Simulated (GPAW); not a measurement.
Entries from a set of simulations; values are calculated unless marked as measured. Some values are withheld and marked by numbers in brackets.

```
! title: Monolayer MgCl2: surface electronic structure
! method: DFT, PBEsol, PAW datasets of GPAW, plane waves, scalar-relativistic
! program: GPAW 26.7.0
! settings of one run: cutoff 420 eV, 8×8×1 k-mesh, Fermi-Dirac occupations, smearing width 0.02 eV, gpaw pw, DOS method Gaussian, spectral half width 0.05 eV, supercell matrix ([1, 0, 0], [0, 1, 0], [0, 0, 1]), primitive lattice ([3.933483, 0.0, 0.0], [0.0, 3.933483, 0.0], [0.0, 0.0, 17.661943]) Å, weights of the smooth orbitals' Fourier coefficients, renormalised
! cost: 3 runs, 58 s in all on 4 MPI ranks of Intel Xeon Platinum 8488C (Sapphire Rapids), shared host (the runs of this entry)
! notes: The affinity uses the Kohn–Sham gap, which is too small, so the true affinity is lower and the true ionisation potential usually higher.
! ionisation potential: 8.05 eV
! electron affinity (Kohn–Sham): [1]
CELL_PARAMETERS angstrom
3.93348 0.00000 0.00000
0.00000 3.93348 0.00000
0.00000 0.00000 17.66194
ATOMIC_POSITIONS crystal
Cl 0.00000 0.50000 0.57417
Mg 0.50000 0.50000 0.50000
Cl 0.50000 0.00000 0.42583
```

Fill in the bracketed values.

[1] electron affinity (Kohn–Sham) (MgCl2): 2.78 eV. The valence top of monolayer MgCl2 lies 8.05 eV below the vacuum and the lowest empty level 2.78 eV.

[Logs are printed without paths, hosts, clocks, repeated set-up lines and the standing remarks that a program may print on its own settings, such as how far it seeks lower states.]

[Hosts, paths, dates, database ids (printed as entryN), source tags and the programs' standing remarks are cut or masked in the printed files.]

[Maps of the electrostatic potential energy from the unnamed code leave out the sawtooth potential of an applied field or a dipole correction, so their vacuum need not be flat; work functions include it.]
